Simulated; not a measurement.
# YPO4 (I4_1/amd): the host for defect calculations, part 2 of 3

Aim: the runs on the perfect crystal YPO4 (I4_1/amd) that a defect calculation needs first.

Plane-wave PAW DFT, LDA; single point of the host's primitive cell on a dense mesh (the session's first sound run).

So far: The starting structure; Primitive cell on a dense mesh; Self-consistent run.

## Step 4: Defect free supercell relaxed from its symmetric sites

This cell, the one that will hold the defects, is built from the relaxed host. Its coarser k-points can move the atoms a little, so it is relaxed from the symmetric sites, as the reference for the test of stability.

This step: plane-wave PAW DFT, LDA; relaxation of the defect-free supercell from its symmetric sites.

pristine.symmetric/input.yaml, as its differences from pristine.sampling/input.yaml of step 3:

```diff
@@ -208 +208,12 @@
   max_iter: 80
+output:
+  forces: true
+relax:
+  f_tol: 0.01
+  max_steps: 60
+  escape_saddle: false
+checkpoint:
+  write: "../pristine.symmetric.run"
+  compress: false
+  write_wavefunctions: false
+  write_every: 100000
```

Run with:

```bash
$ dft run input.yaml --threads 4 --pin off --max-ram 15073MiB --backend cpu --events-out ev --progress --plain --runs-dir out
```

Numbers of over 12 decimals in the logs are rounded to 6 here.

The program printed:

```text
[... repeated set-up lines and file paths are left out, and long positions are rounded to six places ...]
[...]
Crystal: 192 atoms, lattice volume = 2213.004 Å³
Basis set: ecut = 420 eV, 43207 PW (Γ), exchange–correlation on 192×192×160 points (8 copies of the dense FFT grid, shifted against one another)
Bands: 832, of which v1, the nominal top of the filled ones, is band 640 counted from 1 (639 counted from 0)
Symmetry: 256 space group operations
[...]
k-points: 1
[...]
SCF iter   1: F=—  HF=-214446.118708 eV  |F-HF|=—  |Δ(HF+E_count)|=         —  Δρ=1.54e-2  dr2=4.37e0  ethr=1.77e-3  ⟨swp⟩=7.0  Hψ=3881  notcnv=0  defer=74
[...]
SCF iter   6: F=-214444.878456 eV  HF=-214444.878456 eV  |F-HF|=1.13e-7  |Δ(HF+E_count)|=   4.08e-6  Δρ=6.87e-6  dr2=1.16e-6  ethr=1.95e-10  ⟨swp⟩=4.0  Hψ=2485  notcnv=0
SCF 1 converged in 6 iterations: F = -214444.878456 eV  dr2 = 1.16e-6
[...]
relax step   1: F+E_penalty+E_count = -214444.87845575 eV  Δ(F+E_penalty+E_count) = +0.000e0 eV  max|allowed force component| = 7.009e-3 eV/Å  Δτ_max = 0.0000 Å  (6 SCF iters, dr2 threshold 2.50e-6 eV, accepted)
[...]
iter 1 solved again at ethr=9.04e-11 eV; its pass at ethr=3.10e-3 eV (dr2=1.16e-6 eV) is discarded
[...]
SCF iter   3: F=-214444.878456 eV  HF=-214444.878456 eV  |F-HF|=3.82e-8  |Δ(HF+E_count)|=   1.32e-7  Δρ=1.89e-6  dr2=6.44e-8  ethr=7.81e-12  ⟨swp⟩=2.0  Hψ=2352  notcnv=0
SCF 2 converged in 3 iterations: F = -214444.878456 eV  dr2 = 6.44e-8
relax step   2: F+E_penalty+E_count = -214444.87845586 eV  Δ(F+E_penalty+E_count) = -1.053e-7 eV  max|allowed force component| = 7.034e-3 eV/Å  Δτ_max = 0.0000 Å  (3 SCF iters, accepted)
SCF converged after 3 iterations
Free energy (F): -214444.878456 eV
[...]
Internal energy: -214444.878456 eV  (E = F + TS)
E sigma→0 (E₀):  -214444.878456 eV
Fermi energy:    9.871495 eV
[...]
--- Forces (eV/Å), atoms counted from 1 ---
  atom   1  Y      0.00000000     0.00000000     0.00000000
  atom   2  Y      0.00000000     0.00000000     0.00000000
  atom   3  Y     -0.00000000     0.00000000     0.00000000
  atom   4  Y     -0.00000000     0.00000000    -0.00000000
  atom   5  P      0.00000000    -0.00000000     0.00000000
  atom   6  P      0.00000000     0.00000000     0.00000000
  atom   7  P      0.00000000    -0.00000000     0.00000000
  atom   8  P      0.00000000    -0.00000000     0.00000000
  atom   9  O      0.00000000    -0.00267568     0.00703365
  atom  10  O      0.00000000    -0.00267568     0.00703365
  atom  11  O      0.00267568    -0.00000000     0.00703365
  atom  12  O      0.00267568    -0.00000000     0.00703365
  atom  13  O     -0.00267568    -0.00000000     0.00703365
  atom  14  O     -0.00267568    -0.00000000     0.00703365
  atom  15  O      0.00000000     0.00267568     0.00703365
  atom  16  O      0.00000000     0.00267568     0.00703365
  atom  17  O     -0.00267568     0.00000000    -0.00703365
  atom  18  O     -0.00267568    -0.00000000    -0.00703365
  atom  19  O      0.00000000     0.00267568    -0.00703365
  atom  20  O      0.00000000     0.00267568    -0.00703365
  atom  21  O      0.00000000    -0.00267568    -0.00703365
  atom  22  O      0.00000000    -0.00267568    -0.00703365
  atom  23  O      0.00267568    -0.00000000    -0.00703365
  atom  24  O      0.00267568    -0.00000000    -0.00703365
  atom  25  Y     -0.00000000     0.00000000     0.00000000
  atom  26  Y      0.00000000     0.00000000     0.00000000
  atom  27  Y     -0.00000000     0.00000000     0.00000000
  atom  28  Y     -0.00000000     0.00000000     0.00000000
  atom  29  P      0.00000000     0.00000000     0.00000000
  atom  30  P      0.00000000    -0.00000000     0.00000000
  atom  31  P      0.00000000    -0.00000000    -0.00000000
  atom  32  P      0.00000000    -0.00000000     0.00000000
  atom  33  O      0.00000000    -0.00267568     0.00703365
  atom  34  O      0.00000000    -0.00267568     0.00703365
  atom  35  O      0.00267568    -0.00000000     0.00703365
  atom  36  O      0.00267568    -0.00000000     0.00703365
  atom  37  O     -0.00267568    -0.00000000     0.00703365
  atom  38  O     -0.00267568     0.00000000     0.00703365
  atom  39  O      0.00000000     0.00267568     0.00703365
  atom  40  O      0.00000000     0.00267568     0.00703365
[...]
atom 181  O     -0.00267568    -0.00000000     0.00703365
  atom 182  O     -0.00267568    -0.00000000     0.00703365
  atom 183  O      0.00000000     0.00267568     0.00703365
  atom 184  O     -0.00000000     0.00267568     0.00703365
  atom 185  O     -0.00267568     0.00000000    -0.00703365
  atom 186  O     -0.00267568     0.00000000    -0.00703365
  atom 187  O     -0.00000000     0.00267568    -0.00703365
  atom 188  O      0.00000000     0.00267568    -0.00703365
  atom 189  O      0.00000000    -0.00267568    -0.00703365
  atom 190  O      0.00000000    -0.00267568    -0.00703365
  atom 191  O      0.00267568    -0.00000000    -0.00703365
  atom 192  O      0.00267568     0.00000000    -0.00703365
  max |Σ_I F_I| component: 1.06e-16 eV/Å
--- Relaxed structure (2 steps of the walk, 2 accepted, 0 SCFs on fresh bases) ---
  F+E_penalty+E_count = -214444.87845586 eV   max|allowed force component| = 7.034e-3 eV/Å
  atoms:
    - { symbol: Y, position: [5.330660759473775e-19, 6.219104153416263e-19, 0.0] }
    - { symbol: Y, position: [0.250000, 0.250000, 0.25] }
    - { symbol: Y, position: [5.330660759473775e-19, 0.250000, 0.125] }
    - { symbol: Y, position: [0.250000, 6.219104153416263e-19, 0.375] }
    - { symbol: P, position: [5.330660759473775e-19, 0.250000, 0.375] }
    - { symbol: P, position: [0.250000, 6.219104153416263e-19, 0.125] }
    - { symbol: P, position: [5.330660759473775e-19, 6.219104153416263e-19, 0.25] }
    - { symbol: P, position: [0.250000, 0.250000, 0.0] }
    - { symbol: O, position: [5.330660759473775e-19, 0.411886, 0.169460] }
    - { symbol: O, position: [0.250000, 0.161886, 0.419460] }
    - { symbol: O, position: [0.088114, 0.250000, 0.294460] }
    - { symbol: O, position: [0.338114, 6.219104153416263e-19, 0.044460] }
    - { symbol: O, position: [0.161886, 6.219104153416263e-19, 0.044460] }
    - { symbol: O, position: [0.411886, 0.250000, 0.294460] }
    - { symbol: O, position: [5.330660759473775e-19, 0.088114, 0.169460] }
    - { symbol: O, position: [0.250000, 0.338114, 0.419460] }
    - { symbol: O, position: [0.161886, 0.250000, 0.080540] }
    - { symbol: O, position: [0.411886, 6.219104153416263e-19, 0.330540] }
    - { symbol: O, position: [5.330660759473775e-19, 0.338114, 0.455540] }
    - { symbol: O, position: [0.250000, 0.088114, 0.205540] }
    - { symbol: O, position: [5.330660759473775e-19, 0.161886, 0.455540] }
    - { symbol: O, position: [0.250000, 0.411886, 0.205540] }
    - { symbol: O, position: [0.088114, 6.219104153416263e-19, 0.330540] }
    - { symbol: O, position: [0.338114, 0.250000, 0.080540] }
    - { symbol: Y, position: [5.330660759473775e-19, 6.219104153416263e-19, 0.5] }
    - { symbol: Y, position: [0.250000, 0.250000, 0.75] }
    - { symbol: Y, position: [5.330660759473775e-19, 0.250000, 0.625] }
    - { symbol: Y, position: [0.250000, 6.219104153416263e-19, 0.875] }
    - { symbol: P, position: [5.330660759473775e-19, 0.250000, 0.875] }
    - { symbol: P, position: [0.250000, 6.219104153416263e-19, 0.625] }
    - { symbol: P, position: [5.330660759473775e-19, 6.219104153416263e-19, 0.75] }
    - { symbol: P, position: [0.250000, 0.250000, 0.5] }
    - { symbol: O, position: [5.330660759473775e-19, 0.411886, 0.669460] }
    - { symbol: O, position: [0.250000, 0.161886, 0.919460] }
    - { symbol: O, position: [0.088114, 0.250000, 0.794460] }
    - { symbol: O, position: [0.338114, 6.219104153416263e-19, 0.544460] }
    - { symbol: O, position: [0.161886, 6.219104153416263e-19, 0.544460] }
    - { symbol: O, position: [0.411886, 0.250000, 0.794460] }
    - { symbol: O, position: [5.330660759473775e-19, 0.088114, 0.669460] }
    - { symbol: O, position: [0.250000, 0.338114, 0.919460] }
    - { symbol: O, position: [0.161886, 0.250000, 0.580540] }
    - { symbol: O, position: [0.411886, 6.219104153416263e-19, 0.830540] }
    - { symbol: O, position: [5.330660759473775e-19, 0.338114, 0.955540] }
    - { symbol: O, position: [0.250000, 0.088114, 0.705540] }
    - { symbol: O, position: [5.330660759473775e-19, 0.161886, 0.955540] }
    - { symbol: O, position: [0.250000, 0.411886, 0.705540] }
    - { symbol: O, position: [0.088114, 6.219104153416263e-19, 0.830540] }
    - { symbol: O, position: [0.338114, 0.250000, 0.580540] }
    - { symbol: Y, position: [5.330660759473775e-19, 0.500000, 0.0] }
    - { symbol: Y, position: [0.250000, 0.750000, 0.25] }
    - { symbol: Y, position: [5.330660759473775e-19, 0.750000, 0.125] }
    - { symbol: Y, position: [0.250000, 0.500000, 0.375] }
    - { symbol: P, position: [5.330660759473775e-19, 0.750000, 0.375] }
    - { symbol: P, position: [0.250000, 0.500000, 0.125] }
    - { symbol: P, position: [5.330660759473775e-19, 0.500000, 0.25] }
    - { symbol: P, position: [0.250000, 0.750000, 0.0] }
    - { symbol: O, position: [5.330660759473775e-19, 0.911886, 0.169460] }
    - { symbol: O, position: [0.250000, 0.661886, 0.419460] }
    - { symbol: O, position: [0.088114, 0.750000, 0.294460] }
    - { symbol: O, position: [0.338114, 0.500000, 0.044460] }
    - { symbol: O, position: [0.161886, 0.500000, 0.044460] }
    - { symbol: O, position: [0.411886, 0.750000, 0.294460] }
    - { symbol: O, position: [5.330660759473775e-19, 0.588114, 0.169460] }
    - { symbol: O, position: [0.250000, 0.838114, 0.419460] }
[...]
- { symbol: Y, position: [5.330660759473775e-19, 0.500000, 0.5] }
    - { symbol: Y, position: [0.250000, 0.750000, 0.75] }
    - { symbol: Y, position: [5.330660759473775e-19, 0.750000, 0.625] }
    - { symbol: Y, position: [0.250000, 0.500000, 0.875] }
    - { symbol: P, position: [5.330660759473775e-19, 0.750000, 0.875] }
    - { symbol: P, position: [0.250000, 0.500000, 0.625] }
    - { symbol: P, position: [5.330660759473775e-19, 0.500000, 0.75] }
    - { symbol: P, position: [0.250000, 0.750000, 0.5] }
[...]
- { symbol: Y, position: [0.500000, 6.219104153416263e-19, 0.0] }
    - { symbol: Y, position: [0.750000, 0.250000, 0.25] }
    - { symbol: Y, position: [0.500000, 0.250000, 0.125] }
    - { symbol: Y, position: [0.750000, 6.219104153416263e-19, 0.375] }
    - { symbol: P, position: [0.500000, 0.250000, 0.375] }
    - { symbol: P, position: [0.750000, 6.219104153416263e-19, 0.125] }
    - { symbol: P, position: [0.500000, 6.219104153416263e-19, 0.25] }
    - { symbol: P, position: [0.750000, 0.250000, 0.0] }
[...]
- { symbol: Y, position: [0.500000, 6.219104153416263e-19, 0.5] }
    - { symbol: Y, position: [0.750000, 0.250000, 0.75] }
    - { symbol: Y, position: [0.500000, 0.250000, 0.625] }
    - { symbol: Y, position: [0.750000, 6.219104153416263e-19, 0.875] }
    - { symbol: P, position: [0.500000, 0.250000, 0.875] }
    - { symbol: P, position: [0.750000, 6.219104153416263e-19, 0.625] }
    - { symbol: P, position: [0.500000, 6.219104153416263e-19, 0.75] }
    - { symbol: P, position: [0.750000, 0.250000, 0.5] }
[...]
- { symbol: Y, position: [0.500000, 0.500000, 0.0] }
    - { symbol: Y, position: [0.750000, 0.750000, 0.25] }
    - { symbol: Y, position: [0.500000, 0.750000, 0.125] }
    - { symbol: Y, position: [0.750000, 0.500000, 0.375] }
    - { symbol: P, position: [0.500000, 0.750000, 0.375] }
    - { symbol: P, position: [0.750000, 0.500000, 0.125] }
    - { symbol: P, position: [0.500000, 0.500000, 0.25] }
    - { symbol: P, position: [0.750000, 0.750000, 0.0] }
[...]
- { symbol: Y, position: [0.500000, 0.500000, 0.5] }
    - { symbol: Y, position: [0.750000, 0.750000, 0.75] }
    - { symbol: Y, position: [0.500000, 0.750000, 0.625] }
    - { symbol: Y, position: [0.750000, 0.500000, 0.875] }
    - { symbol: P, position: [0.500000, 0.750000, 0.875] }
    - { symbol: P, position: [0.750000, 0.500000, 0.625] }
    - { symbol: P, position: [0.500000, 0.500000, 0.75] }
    - { symbol: P, position: [0.750000, 0.750000, 0.5] }
[...]
- { symbol: O, position: [0.661886, 0.500000, 0.544460] }
    - { symbol: O, position: [0.911886, 0.750000, 0.794460] }
    - { symbol: O, position: [0.500000, 0.588114, 0.669460] }
    - { symbol: O, position: [0.750000, 0.838114, 0.919460] }
    - { symbol: O, position: [0.661886, 0.750000, 0.580540] }
    - { symbol: O, position: [0.911886, 0.500000, 0.830540] }
    - { symbol: O, position: [0.500000, 0.838114, 0.955540] }
    - { symbol: O, position: [0.750000, 0.588114, 0.705540] }
    - { symbol: O, position: [0.500000, 0.661886, 0.955540] }
    - { symbol: O, position: [0.750000, 0.911886, 0.705540] }
    - { symbol: O, position: [0.588114, 0.500000, 0.830540] }
    - { symbol: O, position: [0.838114, 0.750000, 0.580540] }
```

The job ended after 88 s (4 threads of Arm Neoverse V1, shared host; peak memory 4 GiB; 5.6 min of CPU time).

No atom moved by 0.005 Å in the relaxation.

[end of part 2 of 3]

[Logs are printed without paths, hosts, clocks, repeated set-up lines and the standing remarks that a program may print on its own settings, such as how far it seeks lower states.]

[Hosts, paths, dates, database ids (printed as entryN), source tags and the programs' standing remarks are cut or masked in the printed files.]

[Runs of the host that timed out are not shown.]

[For some hosts the program warned that the k-mesh of the response run may be too coarse for force constants and the static dielectric constant; such warnings are not always shown.]
